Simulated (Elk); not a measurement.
## NaVSe2: cost and accuracy of all numerical settings together

Wanted: the cheapest choice of all numerical settings together that holds the magnetic results of NaVSe2.

Program: Elk 11.2.3 (patched build). Level of theory: LDA (Perdew-Wang); all-electron APW+lo, Dirac cores, scalar-relativistic bands. Results are calculated unless marked as measured.

### 1. The starting structure

The structure is trigonal, space group R-3m (No. 166). Conventional cell: a = 3.763 Å, b = 3.763 Å, c = 20.312 Å, α = 90.00°, β = 90.00°, γ = 120.00°. Na has 6 Se at 2.94 Å nearest. Nearest to V lie 6 Se at 2.59 Å. Nearest to Se lie 3 V at 2.59 Å and 3 Na at 2.94 Å. Farther neighbours and most contacts between anions are not listed.

The cell comes from a database of computed structures and need not be the stable phase.

### 2. Rung 1 (rgkmax 5, mesh 4×4×4), start ferro +

Several settings change at once from rung to rung, from a quick look to a careful run; the headings and inputs name them.

The last three numbers of an atom's line are a seed field in its sphere. It points against the wanted moment and shrinks by the factor reducebf each loop.

elk.in reads:

```
tasks
  0

xctype
  3

rgkmax
  5.0

nempty
  4

swidth
  0.005

reducebf
  0.6

epsengy
  1e-05

maxscl
  100

lmaxi
  2

nrmtscf
  0.5

lmaxapw
  6

lmaxo
  4

gmaxvr
  10.0

spinpol
  .true.

sppath
  './'

avec
  3.55557126258 2.05281002567 12.79447547608
  -3.55557126258 2.05281002567 12.79447547608
  0.00000000000 -4.10562005116 12.79447547608

atoms
  3
  'Na.in'
  1
  0.5000000000 0.5000000000 0.5000000000   0.000000 0.000000 0.000000
  'V.in'
  1
  0.0000000000 0.0000000000 0.0000000000   0.000000 0.000000 -0.150000
  'Se.in'
  2
  0.2638869000 0.2638869000 0.2638869000   0.000000 0.000000 0.000000
  0.7361131000 0.7361131000 0.7361131000   0.000000 0.000000 0.000000

ngridk
  4 4 4
```

Command:

```bash
> OMP_NUM_THREADS=2 elk
```

Numbers of over 12 decimals in the logs are rounded to 6 here.

What it wrote:

```text
Warning(init1): few empty states an atom for a second variation :    4.000000000
 they are its basis, with spin, DFT+U, afieldc (12 by default), in Hartree-Fock and RDMFT; 30 and more for pressures

--- INFO.OUT ---
┌─────────────────────────┐
│ Elk code version 11.2.3 │
└─────────────────────────┘

All units are atomic (Hartree, Bohr, etc.)

┌─────────────────────────────────────────────────┐
│ Ground-state run starting from atomic densities │
└─────────────────────────────────────────────────┘

Lattice vectors :
   3.555571263       2.052810026       12.79447548
  -3.555571263       2.052810026       12.79447548
   0.000000000      -4.105620051       12.79447548

Species : 1 (Na)
 parameters loaded from : Na.in
 name : sodium
 nuclear charge    :   -11.00000000
 electronic charge :    11.00000000
 atomic mass :    41907.78703
 muffin-tin radius :    2.200000000
 number of radial points in muffin-tin :    197
 inner part over the whole radius :   0.9716655643E-02
 number on inner part of muffin-tin    :    134
 approximate nuclear radius :   0.5574345702E-04
 number of mesh points to nuclear radius :     53
 atomic positions (lattice), magnetic fields (Cartesian) :
  1 :   0.00000000  0.00000000  0.00000000    0.00000000  0.00000000  0.00000000

Species : 2 (V)
 parameters loaded from : V.in
 name : vanadium
 nuclear charge    :   -23.00000000
 electronic charge :    23.00000000
 atomic mass :    92860.67382
 muffin-tin radius :    2.400000000
 number of radial points in muffin-tin :    249
 inner part over the whole radius :   0.9875975945E-02
 number on inner part of muffin-tin    :    172
 approximate nuclear radius :   0.6897515165E-04
 number of mesh points to nuclear radius :     75
 atomic positions (lattice), magnetic fields (Cartesian) :
  1 :   0.50000000  0.50000000  0.50000000    0.00000000  0.00000000 -0.15000000

Species : 3 (Se)
 parameters loaded from : Se.in
 name : selenium
 nuclear charge    :   -34.00000000
 electronic charge :    34.00000000
 atomic mass :    143935.2749
 muffin-tin radius :    2.400000000
 number of radial points in muffin-tin :    249
 inner part over the whole radius :   0.9876750238E-02
 number on inner part of muffin-tin    :    173
 approximate nuclear radius :   0.7785908700E-04
 number of mesh points to nuclear radius :     79
 atomic positions (lattice), magnetic fields (Cartesian) :
  1 :  -0.23611310 -0.23611310 -0.23611310    0.00000000  0.00000000  0.00000000
  2 :   0.23611310  0.23611310  0.23611310    0.00000000  0.00000000  0.00000000

Total number of atoms per unit cell :    4
Total muffin-tin volume :    218.3197455
 ratio of muffin-tin to unit cell volume :   0.3896378446

Spin treatment :
 spin-polarised
 global magnetic field (Cartesian) :    0.000000000       0.000000000       0.000000000
 collinear magnetisation in z-direction

Number of Bravais lattice symmetries :   12
Number of crystal symmetries         :   12
Crystal has inversion symmetry
Real symmetric eigensolver will be used

k-point grid :      4     4     4
k-point offset :    0.000000000       0.000000000       0.000000000
k-point set is reduced with full crystal symmetry group
Total number of k-points :       13

Muffin-tin radius times maximum |G+k| :    5.000000000
 using average radius
Maximum |G+k| for APW functions       :    2.127659574
Maximum (1/2)|G+k|²                   :    2.263467632
Maximum |G| for potential and density :    10.00000000
Constant for pseudocharge density :    6
 order of it for each species :   11  11  11
 order of it for pair densities of each species (exact exchange by exxq0 0: 11) :    4   4   4
Radial integration step length :    1

G-vector grid sizes :     45    45    45
Number of G-vectors :     9473

Maximum angular momentum used for
 APW functions            :    6
 outer part of muffin-tin :    4
 inner part of muffin-tin :    2

Number of empty states         :     16
Total number of valence states :     88
Total number of core states    :     48

Third-order local-orbitals added for an l without core states : T
Total number of local-orbitals :     69

Exchange-correlation functional :      3     0     0
 Perdew-Wang/Ceperley-Alder, Phys. Rev. B 45, 13244 (1992)
 gradient requirement :    0
 local density approximation (LDA)

Smearing type :    3
 Fermi-Dirac
Smearing width :   0.5000000000E-02
Effective electronic temperature (K) :    1578.875124

Mixing type :    3
 Broyden mixing, J. Phys. A: Math. Gen. 17, L317 (1984)

Kohn-Sham potential initialised from atomic data

┌──────────────────────────────┐
│ Self-consistent loop started │
└──────────────────────────────┘

┌─────────────────┐
│ Loop number : 1 │
└─────────────────┘

Energies :
 Fermi                       :     0.78713900666353E-01
 sum of occupied eigenvalues :     -3457.9243798464
 electron kinetic            :      6085.7916222744
 core electron kinetic       :      5534.9501493462
 Coulomb                     :     -11822.715060958
 Coulomb potential           :     -9235.6975542348
 nuclear-nuclear             :     -722.47914465856
 electron-nuclear            :     -12983.348546485
 Hartree                     :      1883.1126301860
 Madelung                    :     -7204.8662838404
 xc potential                :     -307.94852309998
 xc effective B-field        :    -0.62057788654882E-01
 external B-field            :      0.000000
 exchange                    :     -217.92401291410
 correlation                 :     -8.878326
 electron entropic           :    -0.71208890721509E-02
 total energy                :     -5963.7328982562
 (external B-field energy excluded from total)

Density of states at Fermi energy :    95.39317989
 (states/Hartree/unit cell)

Estimated indirect band gap :   0.1235020285E-03
 from k-point 12 to k-point 4
Estimated direct band gap   :   0.4759823885E-02
 at k-point 10

Charges :
 core                        :    48.00000000
 valence                     :    54.00000000
 interstitial                :    5.421347253
 muffin-tins (core leakage)
  species : 1 (Na)
   atom 1                    :    10.01586819     ( -0.2150173890E-04)
  species : 2 (V)
   atom 1                    :    21.28420916     ( -0.4747762689E-04)
  species : 3 (Se)
   atom 1                    :    32.63928770     ( -0.2848216963E-04)
   atom 2                    :    32.63928770     ( -0.2848216963E-04)
 total in muffin-tins        :    96.57865275
 total calculated charge     :    101.9973272
 total charge                :    102.0000000
 error                       :   0.2672830728E-02

Moments :
 interstitial                :   0.2437001306
 muffin-tins
  species : 1 (Na)
   atom 1                    :  -0.5476927434E-03
  species : 2 (V)
   atom 1                    :    1.818907915
  species : 3 (Se)
   atom 1                    :  -0.4819599573E-01
   atom 2                    :  -0.4819599573E-01
 total in muffin-tins        :    1.721968231
 total moment                :    1.965668361

[... earlier loops left out ...]

┌──────────────────┐
│ Loop number : 17 │
└──────────────────┘

Energies :
 Fermi                       :     0.153953
 sum of occupied eigenvalues :     -3450.4945747773
 electron kinetic            :      6086.9987530033
 core electron kinetic       :      5535.2104776327
 Coulomb                     :     -11823.426184844
 Coulomb potential           :     -9237.1070654238
 nuclear-nuclear             :     -722.47914465856
 electron-nuclear            :     -12983.265250889
 Hartree                     :      1882.3182107031
 Madelung                    :     -7204.8726521324
 xc potential                :     -300.32408069212
 xc effective B-field        :    -0.62181126638619E-01
 external B-field            :      0.000000
 exchange                    :     -217.96956689040
 correlation                 :     -8.878546
 electron entropic           :    -0.70710331728214E-02
 total energy                :     -5963.2826160049
 (external B-field energy excluded from total)

Density of states at Fermi energy :    93.97508204
 (states/Hartree/unit cell)

Estimated indirect band gap :   0.3171299576E-02
 from k-point 4 to k-point 3
Estimated direct band gap   :   0.3806973962E-02
 at k-point 12

Charges :
 core                        :    48.00000000
 valence                     :    54.00000000
 interstitial                :    5.507736517
 muffin-tins (core leakage)
  species : 1 (Na)
   atom 1                    :    10.04257576     ( -0.2150173640E-04)
  species : 2 (V)
   atom 1                    :    21.36175131     ( -0.4747762514E-04)
  species : 3 (Se)
   atom 1                    :    32.54396821     ( -0.2952357935E-04)
   atom 2                    :    32.54396821     ( -0.2952357935E-04)
 total in muffin-tins        :    96.49226348
 total calculated charge     :    101.9973369
 total charge                :    102.0000000
 error                       :   0.2663101523E-02

Moments :
 interstitial                :   0.2533918415
 muffin-tins
  species : 1 (Na)
   atom 1                    :  -0.2627681968E-03
  species : 2 (V)
   atom 1                    :    1.804569902
  species : 3 (Se)
   atom 1                    :  -0.4469387728E-01
   atom 2                    :  -0.4469387728E-01
 total in muffin-tins        :    1.714919379
 total moment                :    1.968311221

┌──────────────────────────────┐
│ Self-consistent loop stopped │
└──────────────────────────────┘

Wrote STATE.OUT
```

The job ended after 12 s (2 threads of Arm Neoverse V1, shared host; peak memory 0.07 GiB; 19 s of CPU time).

Spin moment in the muffin-tin sphere by atom:

```csv
atom,spin moment in the muffin-tin sphere (μB)
Na1,0.00
V2,1.80
Se3,-0.04
Se4,-0.04
```

Numbers from this step:

```
magnetization : 1.968 μB
final state   : ferromagnetic
```

After 17 cycles the largest moment stands at 1.80 μB.

### 3. Rung 2 (rgkmax 6, mesh 4×4×4), start ferro +

elk.in: that of step 2 with these lines changed.

```diff
@@ -7,6 +7,6 @@
 rgkmax
-  5.0
+  6.0
 
 nempty
-  4
+  6
 
@@ -34,6 +34,6 @@
 lmaxo
-  4
+  6
 
 gmaxvr
-  10.0
+  12.0
```

Command:

```bash
> OMP_NUM_THREADS=2 elk
```

What it wrote:

```text
Warning(init1): few empty states an atom for a second variation :    6.000000000
 they are its basis, with spin, DFT+U, afieldc (12 by default), in Hartree-Fock and RDMFT; 30 and more for pressures

--- INFO.OUT ---
┌─────────────────────────┐
│ Elk code version 11.2.3 │
└─────────────────────────┘

All units are atomic (Hartree, Bohr, etc.)

┌─────────────────────────────────────────────────┐
│ Ground-state run starting from atomic densities │
└─────────────────────────────────────────────────┘

Lattice vectors :
   3.555571263       2.052810026       12.79447548
  -3.555571263       2.052810026       12.79447548
   0.000000000      -4.105620051       12.79447548

Species : 1 (Na)
 muffin-tin radius :    2.200000000
 atomic positions (lattice), magnetic fields (Cartesian) :
  1 :   0.00000000  0.00000000  0.00000000    0.00000000  0.00000000  0.00000000

Species : 2 (V)
 muffin-tin radius :    2.400000000
 atomic positions (lattice), magnetic fields (Cartesian) :
  1 :   0.50000000  0.50000000  0.50000000    0.00000000  0.00000000 -0.15000000

Species : 3 (Se)
 muffin-tin radius :    2.400000000
 atomic positions (lattice), magnetic fields (Cartesian) :
  1 :  -0.23611310 -0.23611310 -0.23611310    0.00000000  0.00000000  0.00000000
  2 :   0.23611310  0.23611310  0.23611310    0.00000000  0.00000000  0.00000000

Total number of atoms per unit cell :    4
Total muffin-tin volume :    218.3197455
 ratio of muffin-tin to unit cell volume :   0.3896378446

Spin treatment :
 spin-polarised
 global magnetic field (Cartesian) :    0.000000000       0.000000000       0.000000000
 collinear magnetisation in z-direction

Number of Bravais lattice symmetries :   12
Number of crystal symmetries         :   12
[...]
Coulomb potential           :     -9235.4628688523
 nuclear-nuclear             :     -722.47914495993
 electron-nuclear            :     -12983.202630744
 Hartree                     :      1882.4064673245
 Madelung                    :     -7205.5438739532
 xc potential                :     -300.31280563146
 xc effective B-field        :    -0.65323340235722E-01
 external B-field            :      0.000000
 exchange                    :     -217.96331782921
 correlation                 :     -8.878507
 electron entropic           :    -0.68142998661216E-02
 total energy                :     -5963.3840308383
 (external B-field energy excluded from total)

Density of states at Fermi energy :    89.91460711
 (states/Hartree/unit cell)

Estimated indirect band gap :   0.3321693014E-03
 from k-point 7 to k-point 4
Estimated direct band gap   :   0.6342800930E-02
 at k-point 5

Charges :
 core                        :    48.00000000
 valence                     :    54.00000000
 interstitial                :    5.373648378
 muffin-tins (core leakage)
  species : 1 (Na)
   atom 1                    :    10.05283048     ( -0.2150173641E-04)
  species : 2 (V)
   atom 1                    :    21.42335290     ( -0.4747761276E-04)
  species : 3 (Se)
   atom 1                    :    32.57508412     ( -0.2959123434E-04)
   atom 2                    :    32.57508412     ( -0.2959123434E-04)
 total in muffin-tins        :    96.62635162
 total calculated charge     :    101.9993798
 total charge                :    102.0000000
 error                       :   0.6202242070E-03

Moments :
 interstitial                :   0.2290801475
 muffin-tins
  species : 1 (Na)
   atom 1                    :  -0.9271196286E-03
  species : 2 (V)
   atom 1                    :    1.869676385
  species : 3 (Se)
   atom 1                    :  -0.5534208376E-01
   atom 2                    :  -0.5534208376E-01
 total in muffin-tins        :    1.758065098
 total moment                :    1.987145245

┌──────────────────────────────┐
│ Self-consistent loop stopped │
└──────────────────────────────┘

Wrote STATE.OUT
```

Run time: 29 s. Hardware: 2 threads; peak memory 0.11 GiB.

Spin moment in the muffin-tin sphere by atom:

```csv
atom,spin moment in the muffin-tin sphere (μB)
Na1,0.00
V2,1.87
Se3,-0.06
Se4,-0.06
```

Numbers from this step:

| Quantity | Value |
| --- | --- |
| magnetization | 1.987 μB |
| final state | ferromagnetic |

The largest moment moves by +0.07 μB from rung 1, at 2.6 times its CPU time.

### 4. Rung 3 (rgkmax 7, mesh 6×6×6), start ferro +

elk.in: that of step 3 with these lines changed.

```diff
@@ -7,6 +7,6 @@
 rgkmax
-  6.0
+  7.0
 
 nempty
-  6
+  10
 
@@ -31,3 +31,3 @@
 lmaxapw
-  6
+  8
 
@@ -64,2 +64,2 @@
 ngridk
-  4 4 4
+  6 6 6
```

Command:

```bash
> OMP_NUM_THREADS=2 elk
```

What it wrote:

```text
Warning(init1): few empty states an atom for a second variation :    10.00000000
 they are its basis, with spin, DFT+U, afieldc (12 by default), in Hartree-Fock and RDMFT; 30 and more for pressures

--- INFO.OUT ---
┌─────────────────────────┐
│ Elk code version 11.2.3 │
└─────────────────────────┘

All units are atomic (Hartree, Bohr, etc.)

┌─────────────────────────────────────────────────┐
│ Ground-state run starting from atomic densities │
└─────────────────────────────────────────────────┘

Lattice vectors :
[...]
total charge                :    102.0000000
 error                       :   0.9034431415E-03

Moments :
 interstitial                :   0.2179141259
 muffin-tins
  species : 1 (Na)
   atom 1                    :  -0.4762671665E-03
  species : 2 (V)
   atom 1                    :    1.884830260
  species : 3 (Se)
   atom 1                    :  -0.5641316611E-01
   atom 2                    :  -0.5641316611E-01
 total in muffin-tins        :    1.771527661
 total moment                :    1.989441787

┌──────────────────────────────┐
│ Self-consistent loop stopped │
└──────────────────────────────┘

Wrote STATE.OUT

[key lines of the parts left out:]
total energy                :     -5963.4135415245
```

The job ended after 87 s (2 threads; peak memory 0.12 GiB; 2.8 min of CPU time).

This step gave:

```yaml
magnetization: 1.989 μB
final_state: ferromagnetic
largest_moment: 1.885 μB
```

The largest moment moves by +0.02 μB from rung 2, at 3.3 times its CPU time.

### 5. Rung 4 (rgkmax 8, mesh 8×8×8), start ferro +

elk.in: that of step 4 with these lines changed.

```diff
@@ -7,6 +7,6 @@
 rgkmax
-  7.0
+  8.0
 
 nempty
-  10
+  16
 
@@ -31,9 +31,9 @@
 lmaxapw
+  10
+
+lmaxo
   8
 
-lmaxo
-  6
-
 gmaxvr
-  12.0
+  16.0
 
@@ -64,2 +64,2 @@
 ngridk
-  6 6 6
+  8 8 8
```

Command:

```bash
> OMP_NUM_THREADS=2 elk
```

What it wrote:

```text
┌─────────────────────────┐
│ Elk code version 11.2.3 │
└─────────────────────────┘

All units are atomic (Hartree, Bohr, etc.)

┌─────────────────────────────────────────────────┐
│ Ground-state run starting from atomic densities │
└─────────────────────────────────────────────────┘

Lattice vectors :
   3.555571263       2.052810026       12.79447548
  -3.555571263       2.052810026       12.79447548
   0.000000000      -4.105620051       12.79447548

Species : 1 (Na)
 muffin-tin radius :    2.200000000
[...]
total charge                :    102.0000000
 error                       :   0.1895478065E-03

Moments :
 interstitial                :   0.2131967898
 muffin-tins
  species : 1 (Na)
   atom 1                    :  -0.5475174924E-03
  species : 2 (V)
   atom 1                    :    1.890163069
  species : 3 (Se)
   atom 1                    :  -0.5604613069E-01
   atom 2                    :  -0.5604613069E-01
 total in muffin-tins        :    1.777523290
 total moment                :    1.990720080

┌──────────────────────────────┐
│ Self-consistent loop stopped │
└──────────────────────────────┘

Wrote STATE.OUT

[key lines of the parts left out:]
total energy                :     -5963.4210981652
```

Elapsed: 6.8 min, on 2 threads; peak memory 0.31 GiB; 13 min of CPU time.

Numbers from this step:

- magnetization: 1.991 μB
- final state: ferromagnetic
- largest moment: 1.890 μB

The largest moment moves by +0.01 μB from rung 3, at 4.7 times its CPU time.

### 6. A faulty input

A slip in the input shows what the program catches and what it lets pass.

elk.in: that of step 2 with these lines changed.

```diff
@@ -7,6 +7,6 @@
 rgkmax
-  5.0
+  7.0
 
 nempty
-  4
+  14
 
@@ -22,3 +22,3 @@
 maxscl
-  100
+  75
 
@@ -30,13 +30,8 @@
 
-lmaxapw
-  6
-
-lmaxo
-  4
-
-gmaxvr
-  10.0
-
 spinpol
   .true.
+
+dft+u
+  1 1
+  9 2 0.15 0.03
 
@@ -64,2 +59,2 @@
 ngridk
-  4 4 4
+  8 8 8
```

Command:

```bash
> OMP_NUM_THREADS=2 elk
```

What it wrote:

```text
┌─────────────────────────────────┐
│ Elk code version 11.2.3 started │
└─────────────────────────────────┘

Error(readinput): invalid species number in dft+u block : 9
```

It took 0.01 s on 2 threads; peak memory 0.04 GiB.

The input was rejected at the start.

The program's message: “Error(readinput): invalid species number in dft+u block : 9”

The fault put into the input: a U on a species that isn't there.

The first number of the line is the species' place in the list of atoms.

### 7. The rungs together

Ladder, by row:

```csv
rung,rgkmax,mesh,empty states an atom,state from the first start,"moment, first (μB)",CPU time (s)
1,5,4x4x4,4,ferromagnetic,1.805,19.47
2,6,4x4x4,6,ferromagnetic,1.87,51.11
3,7,6x6x6,10,ferromagnetic,1.885,169.6
4,8,8x8x8,16,ferromagnetic,1.89,796.4
```

### 8. Results

```yaml
range_of_the_moment_in_the_table_first_start: 1.80 to 1.89 μB
range_of_cpu_time: 19 s to 13 min
first_rung_from_which_all_stay_within_0p03_mu_b_of_the_last: 2
```

In words: From rung 2 on the result stays within 0.020 μB of the last rung, inside the margin of 0.03 μB set for it, at 6.4 % of the last rung's cost. Only the parallel start was run, so no other order was compared.

[Logs and program files are shortened in this print: banners, set-up blocks, solver, clock and traceback lines can be left out without a mark of their own.]

[Logs are printed without paths, hosts, clocks, repeated set-up lines and the standing remarks that a program may print on its own settings, such as how far it seeks lower states.]

[Hosts, paths, dates, database ids (printed as entryN), source tags and the programs' standing remarks are cut or masked in the printed files.]

[Where a cell is said to come from a database of computed structures, the database is the Materials Project.]
